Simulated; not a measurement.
## Quasiparticle gap of NaTaO3 (Pnma)

How far does one-shot GW move the LDA gap of NaTaO3 (Pnma)?

Calculated with an electronic-structure code; LDA, then G0W0 on it, plane waves, PAW.

This is a report of a sequence of runs, with most program output left out.

## Step 1: Starting point

It takes space group Pnma (No. 62, orthorhombic). Conventional cell: a = 5.521 Å, b = 7.789 Å, c = 5.477 Å, α = 90.00°, β = 90.00°, γ = 90.00°. Nearest to Na lie 9 O at 2.42 to 2.94 Å. Ta has 6 O at 1.98 Å nearest. Nearest to O lie 2 Ta at 1.98 Å and 3 Na at 2.42 to 2.94 Å. Nearest to O lie 2 Ta at 1.98 Å and 3 Na at 2.43 to 2.74 Å. Farther neighbours and most contacts between anions are not listed.

The cell and positions come from the Crystallography Open Database and are kept as given unless a step says otherwise. Spin-orbit coupling is left out unless a step names it. The default PAW set here is soft_2. Its files were made with PBE.

## Step 2: The LDA band structure

Levels along a band path and on the mesh show where this functional puts the band edges.

This step: DFT, LDA, plane waves, PAW.

Input file input.yaml:

```yaml
crystal:
  lattice:
    - [5.5212, 0.0, 0.0]
    - [0.0, 7.789, 0.0]
    - [0.0, 0.0, 5.4768]
  atoms:
    - { symbol: Na, position: [0.518, 0.25, 0.0023] }
    - { symbol: Na, position: [0.482, 0.75, 0.9977] }
    - { symbol: Na, position: [0.982, 0.75, 0.5023] }
    - { symbol: Na, position: [0.018, 0.25, 0.4977] }
    - { symbol: Ta, position: [0.0, 0.0, 0.0] }
    - { symbol: Ta, position: [0.0, 0.5, 0.0] }
    - { symbol: Ta, position: [0.5, 0.0, 0.5] }
    - { symbol: Ta, position: [0.5, 0.5, 0.5] }
    - { symbol: O, position: [0.9899, 0.25, 0.9384] }
    - { symbol: O, position: [0.0101, 0.75, 0.0616] }
    - { symbol: O, position: [0.5101, 0.75, 0.4384] }
    - { symbol: O, position: [0.4899, 0.25, 0.5616] }
    - { symbol: O, position: [0.2845, 0.031, 0.2143] }
    - { symbol: O, position: [0.7155, 0.531, 0.7857] }
    - { symbol: O, position: [0.2155, 0.969, 0.7143] }
    - { symbol: O, position: [0.7845, 0.469, 0.2857] }
    - { symbol: O, position: [0.7155, 0.969, 0.7857] }
    - { symbol: O, position: [0.2845, 0.469, 0.2143] }
    - { symbol: O, position: [0.7845, 0.031, 0.2857] }
    - { symbol: O, position: [0.2155, 0.531, 0.7143] }
kpoints:
  mp_grid: { grid: [4, 4, 4] }
  band_path:
    path:
      - [[0.0, 0.0, 0.0], [0.5, 0.0, 0.0], [0.5, 0.5, 0.0], [0.0, 0.5, 0.0], [0.0, 0.0, 0.0], [0.0, 0.0, 0.5], [0.5, 0.0, 0.5], [0.5, 0.5, 0.5], [0.0, 0.5, 0.5], [0.0, 0.0, 0.5]]
      - [[0.5, 0.0, 0.0], [0.5, 0.0, 0.5]]
      - [[0.0, 0.5, 0.0], [0.0, 0.5, 0.5]]
      - [[0.5, 0.5, 0.0], [0.5, 0.5, 0.5]]
    npoints: 10
hamiltonian:
  xc: lda
scf:
  occupations: { method: fermi_dirac, width: 0.02 }
  n_extra_bands: 10
output:
  eigenvalues: true
```

The run is started by

```
dft run input.yaml --threads 16 --pin off --max-ram 82944MiB --backend cuda --events-out ev --progress --plain --runs-dir out --devices 1 --max-vram 78GiB
```

Elapsed: 2 s, on 1 × NVIDIA GB200 (shared by 2 runs) with 16 threads of Arm Neoverse V2, shared host; peak memory 1.1 GiB.

Numbers from this step:

```
filled bands         : 80
gap                  : 2.591 eV
valence top at       : Γ
conduction bottom at : Γ
least direct gap     : 2.591 eV
```

Over mesh and path the gap is 2.591 eV, direct, at k = Γ.

Electronic bands along the path, in eV, zero at the top of the highest nominally filled band:

```csv
point,band 77,band 78,band 79,band 80,band 81,band 82,band 83,band 84
Γ,-0.20,-0.14,-0.07,0.00,2.59,2.59,2.68,2.75
halfway,-0.22,-0.19,-0.15,-0.09,3.04,3.11,3.47,3.52
X,-0.45,-0.45,-0.42,-0.42,3.98,3.98,4.13,4.13
halfway,-0.44,-0.44,-0.40,-0.40,4.14,4.14,4.34,4.34
S,-0.44,-0.44,-0.44,-0.44,4.63,4.63,4.63,4.63
halfway,-0.42,-0.42,-0.18,-0.18,3.49,3.49,4.22,4.22
Y,-0.42,-0.42,-0.08,-0.08,2.70,2.70,3.96,3.96
halfway,-0.22,-0.10,-0.08,-0.07,2.69,2.70,3.04,3.10
Γ,-0.20,-0.14,-0.07,0.00,2.59,2.59,2.68,2.75
halfway,-0.23,-0.18,-0.15,-0.04,3.06,3.10,3.41,3.48
Z,-0.47,-0.47,-0.32,-0.32,4.04,4.04,4.07,4.07
halfway,-0.81,-0.81,-0.11,-0.11,3.13,3.13,4.73,4.73
U,-0.56,-0.56,-0.04,-0.04,2.67,2.67,4.86,4.86
halfway,-0.80,-0.80,-0.11,-0.11,3.13,3.13,4.73,4.73
R,-0.42,-0.42,-0.42,-0.42,4.04,4.04,4.04,4.04
halfway,-0.42,-0.42,-0.36,-0.36,4.24,4.24,4.24,4.24
T,-0.39,-0.39,-0.35,-0.35,4.66,4.66,4.66,4.66
halfway,-0.44,-0.44,-0.32,-0.32,4.20,4.20,4.28,4.28
Z,-0.47,-0.47,-0.32,-0.32,4.04,4.04,4.07,4.07
jump to X,-0.45,-0.45,-0.42,-0.42,3.98,3.98,4.13,4.13
halfway,-0.78,-0.78,-0.13,-0.13,3.13,3.13,4.72,4.72
U,-0.56,-0.56,-0.04,-0.04,2.67,2.67,4.86,4.86
jump to Y,-0.42,-0.42,-0.08,-0.08,2.70,2.70,3.96,3.96
halfway,-0.40,-0.40,-0.16,-0.16,3.45,3.45,4.13,4.13
T,-0.39,-0.39,-0.35,-0.35,4.66,4.66,4.66,4.66
jump to S,-0.44,-0.44,-0.44,-0.44,4.63,4.63,4.63,4.63
```

## Step 3: The quasiparticle correction

G0W0 replaces the xc potential by a self-energy built once from the orbitals of the start. Levels are corrected in the window of bands that the input names, at points of the mesh.

This step: G0W0 on LDA, plane waves, PAW.

input.yaml, as its differences from that of step 2:

```diff
@@ -27,16 +27,13 @@
 kpoints:
-  mp_grid: { grid: [4, 4, 4] }
-  band_path:
-    path:
-      - [[0.0, 0.0, 0.0], [0.5, 0.0, 0.0], [0.5, 0.5, 0.0], [0.0, 0.5, 0.0], [0.0, 0.0, 0.0], [0.0, 0.0, 0.5], [0.5, 0.0, 0.5], [0.5, 0.5, 0.5], [0.0, 0.5, 0.5], [0.0, 0.0, 0.5]]
-      - [[0.5, 0.0, 0.0], [0.5, 0.0, 0.5]]
-      - [[0.0, 0.5, 0.0], [0.0, 0.5, 0.5]]
-      - [[0.5, 0.5, 0.0], [0.5, 0.5, 0.5]]
-    npoints: 10
+  mp_grid: { grid: [4, 2, 4] }
 hamiltonian:
   xc: lda
+  pseudopotentials: { kind: paw, source: dft }
 scf:
-  occupations: { method: fermi_dirac, width: 0.02 }
-  n_extra_bands: 10
-output:
-  eigenvalues: true
+  occupations: { method: fixed }
+gw:
+  n_empty_bands: 2919
+  ecut_chi: 310.0
+  qp_bands: [v4, c4]
+  qp_kpoints: band_edges
+  screening: { model: contour_deformation }
```

Run time: 8.9 min. Hardware: 1 × NVIDIA GB200 (shared by 2 runs) with 16 threads; peak memory 37 GiB; 21 min of CPU time.

This step gave:

```
bands summed                                    : 3027
RPA ε∞ on this mesh (eigenvalues)               : 5.205, 5.300, 5.435
plane waves in the screening matrix             : 2911
q-points in the mesh                            : 32
G0W0 gap over the corrected points              : 4.238 eV
k of the valence top                            : 0, 0, 0
k of the conduction bottom                      : 0, 0, 0
starting gap on the mesh                        : 2.592 eV
Z at the valence top                            : 0.7237
Z at the conduction bottom                      : 0.7918
least direct G0W0 gap over the corrected points : 4.238 eV
```

Over all 18 irreducible mesh points the G0W0 gap is 4.238 eV, direct, at k = Γ. The LDA gap of this run on the mesh is 2.592 eV. The two states that bound the G0W0 gap lie that far apart at the start, so the correction of the gap is 4.238 − 2.592 = +1.646 eV. The start of this run differs from the step before in mesh (4×4×4 and 4×2×4), files (soft_2 PAW and hard PAW) and plane-wave cutoff (420 eV and 930 eV).

Labels follow the order of the start: v1 is the top filled band, c1 the lowest empty one; levels that stay degenerate share a row, the window can cut a multiplet, doubted levels are not marked in this list, bands outside the window were not corrected, and the list may be a part of the corrected levels. Levels before and after the correction, in eV, zero at the valence-band top of each column:

```csv
,conduction bottom,valence top
Kohn-Sham,2.59,0.00
G0W0,4.24,0.00
```

```csv
,level,occupation,energy (eV)
Kohn-Sham,Γ v4,2,-0.198
Kohn-Sham,Γ v3,2,-0.143
Kohn-Sham,Γ v2,2,-0.073
Kohn-Sham,Γ v1,2,0.000
Kohn-Sham,Γ c1,0,2.592
Kohn-Sham,Γ c2,0,2.593
Kohn-Sham,Γ c3,0,2.680
Kohn-Sham,Γ c4,0,2.756
G0W0,Γ v4,2,-0.195
G0W0,Γ v3,2,-0.131
G0W0,Γ v2,2,-0.067
G0W0,Γ v1,2,0.000
G0W0,Γ c1,0,4.258
G0W0,Γ c2,0,4.238
G0W0,Γ c3,0,4.331
G0W0,Γ c4,0,4.429
```

The parts of the quasiparticle energy for the two states that bound the G0W0 gap, in eV on the run's own scale (QP = start + Σx + Σc − Vxc, with Σc at the quasiparticle energy):

```csv
edge,k,band,start,Σx,Σc,Vxc,Z,QP
valence top,Γ,108,8.649,−25.844,4.145,−20.881,0.724,7.832
conduction bottom,Γ,110,11.241,−13.104,−4.842,−18.775,0.792,12.070
```

## Step 4: Spin-orbit coupling in LDA

This run has two-component orbitals with spin-orbit coupling.

This step: DFT, LDA with spin-orbit coupling, plane waves, PAW.

input.yaml, as its differences from that of step 3:

```diff
@@ -27,13 +27,23 @@
 kpoints:
-  mp_grid: { grid: [4, 2, 4] }
+  mp_grid: { grid: [4, 4, 4] }
+  band_path:
+    path:
+      - [0.0, 0.0, 0.0]
+      - [0.5, 0.0, 0.0]
+      - [0.5, 0.5, 0.0]
+      - [0.0, 0.5, 0.0]
+      - [0.0, 0.0, 0.5]
+      - [0.5, 0.0, 0.5]
+      - [0.5, 0.5, 0.5]
+      - [0.0, 0.5, 0.5]
+    npoints: 1
 hamiltonian:
   xc: lda
-  pseudopotentials: { kind: paw, source: dft }
 scf:
   occupations: { method: fixed }
-gw:
-  n_empty_bands: 2919
-  ecut_chi: 310.0
-  qp_bands: [v4, c4]
-  qp_kpoints: band_edges
-  screening: { model: contour_deformation }
+  n_extra_bands: 20
+magnetization:
+  noncollinear: true
+  spin_orbit: true
+output:
+  eigenvalues: true
```

It took 4.7 s on 1 × NVIDIA GB200 (shared by 2 runs) with 16 threads; peak memory 1.6 GiB; 19 s of CPU time.

Numbers from this step:

- gap: 2.473 eV
- valence top at: Γ
- conduction bottom at: Γ
- least direct gap: 2.473 eV

Over mesh and listed points the gap is 2.473 eV, direct, at k = Γ. LDA+SOC against LDA: 2.473 − 2.591 = −0.118 eV, with the same mesh, set of files (read in its fully relativistic form for the spin-orbit run) and cutoff, and both edges at the same k points. The spin-orbit run sees mesh and listed points alone, so its gap is an upper bound: the coupling can move an edge off these points, and the change over the zone, its sign included where it is small, is not known.

## Step 5: The runs together

Each gap is the least one over the points named; times are wall times on shared hosts, not benchmarks. A G0W0 time includes the run's own self-consistent start. Runs with listed points see these and the mesh alone, so an edge that moves elsewhere is missed. Rows marked * are further runs, not shown as steps, whose inputs differ from the G0W0 step on the same start in the columns given; solver thresholds can differ too.

```csv
level,mesh,"files, cutoff","bands summed, screening",points,gap (eV),valence top,conduction bottom,least direct gap (eV),time
LDA,4×4×4,"soft_2 PAW, 420 eV",-,mesh and path,2.591,Γ,Γ,2.591,2 s
LDA+SOC,4×4×4,"soft_2 PAW, 420 eV",-,mesh and listed points,2.473,Γ,Γ,2.473,4.7 s
G0W0@LDA*,4×2×4,"hard PAW, 930 eV","811, 120 eV",all 18 irreducible mesh points,4.045,Γ,Γ,4.045,71 s
G0W0@LDA*,4×2×4,"hard PAW, 930 eV","1620, 200 eV",all 18 irreducible mesh points,4.154,Γ,Γ,4.154,2.9 min
G0W0@LDA,4×2×4,"hard PAW, 930 eV","3027, 310 eV",all 18 irreducible mesh points,4.238,Γ,Γ,4.238,8.9 min
G0W0@LDA*,4×4×4,"hard PAW, 930 eV","811, 120 eV",all 27 irreducible mesh points,4.054,Γ,Γ,4.054,2.7 min
```

## Step 6: Results

```
LDA gap over mesh and path                       : 2.591 eV, direct, at k = Γ
G0W0@LDA gap over all 18 irreducible mesh points : 4.238 eV, direct, at k = Γ
LDA+SOC gap over mesh and listed points          : 2.473 eV
GW settings                                      : 4×2×4 mesh, 2919 empty bands, screening to 310 eV, hard PAW files
known limits                                     : finite bands, screening cutoff and k mesh; no spin-orbit coupling in G0W0
```

Over all 18 irreducible mesh points the G0W0 gap is 4.238 eV, direct, at k = Γ. The LDA gap of this run on the mesh is 2.592 eV. The two states that bound the G0W0 gap lie that far apart at the start, so the correction of the gap is 4.238 − 2.592 = +1.646 eV. The valence state moves by 7.832 − 8.649 = −0.817 eV and the conduction state by 12.070 − 11.241 = +0.829 eV, on the run's own scale; with 811 bands the edge states move by −0.354 and +1.099 eV, so the split between the edges depends on the bands and cutoff. Both edges that LDA shows over mesh and path lie at k points where levels were corrected. Levels at other points were not corrected, so a lower G0W0 gap elsewhere in the zone is not ruled out. From 811 bands and 120 eV to 3027 bands and 310 eV the gap moves by 4.238 − 4.045 = +0.193 eV (rung by rung 4.045, 4.154, 4.238 eV); bands and screening cutoff rise together, so their parts are not told apart. A line in one over the bands through the two highest rungs gives 4.238 + (4.238 − 4.154) × 1620 / (3027 − 1620) = 4.335 eV, and through the pair below 4.154 + (4.154 − 4.045) × 811 / (1620 − 811) = 4.263 eV. The two differ by 0.072 eV, not under the 0.030 eV asked, so the law does not hold well over these rungs and the limit is not known. With the 4×4×4 mesh in place of the 4×2×4 mesh and all else as in the G0W0@LDA row with 811 bands, the gap differs by 4.054 − 4.045 = +0.009 eV, and that of the start by 2.598 − 2.592 = +0.006 eV. LDA+SOC against LDA: 2.473 − 2.591 = −0.118 eV, with the same mesh, set of files (read in its fully relativistic form for the spin-orbit run) and cutoff, and both edges at the same k points. The spin-orbit run sees mesh and listed points alone, so its gap is an upper bound: the coupling can move an edge off these points, and the change over the zone, its sign included where it is small, is not known. What spin-orbit coupling does to the G0W0 levels was not computed, so no sum with the G0W0 gap is formed. The G0W0 runs are scalar-relativistic. G0W0 is shown with one set of atomic data (hard PAW), so the error from the files is not known here.

[Paths, hosts, dates, memory and timing lines, banners, echoed tables and standing remarks are left out of the program output.]

[Logs are printed without paths, hosts, clocks, repeated set-up lines and the standing remarks that a program may print on its own settings, such as how far it seeks lower states.]

[Runs of the session that timed out or met a known fault of the program may be left out.]

[Cells called generated may have been cut or substituted from an entry of the Crystallography Open Database or the Materials Project.]

[Hosts, paths, dates, database ids (printed as entryN), source tags and the programs' standing remarks are cut or masked in the printed files.]

[Where an RPA ε∞ is given, it is that of the G0W0 mesh and is not shown converged in it. Names of k-points follow the symmetry that the program found, which can be lower than the space group named. Band edges on a path are those of the sampled points; other points can move an edge, and change direct to indirect where valleys lie close.]

[Hybrid gaps are those of their k-mesh and are not shown converged in it.]
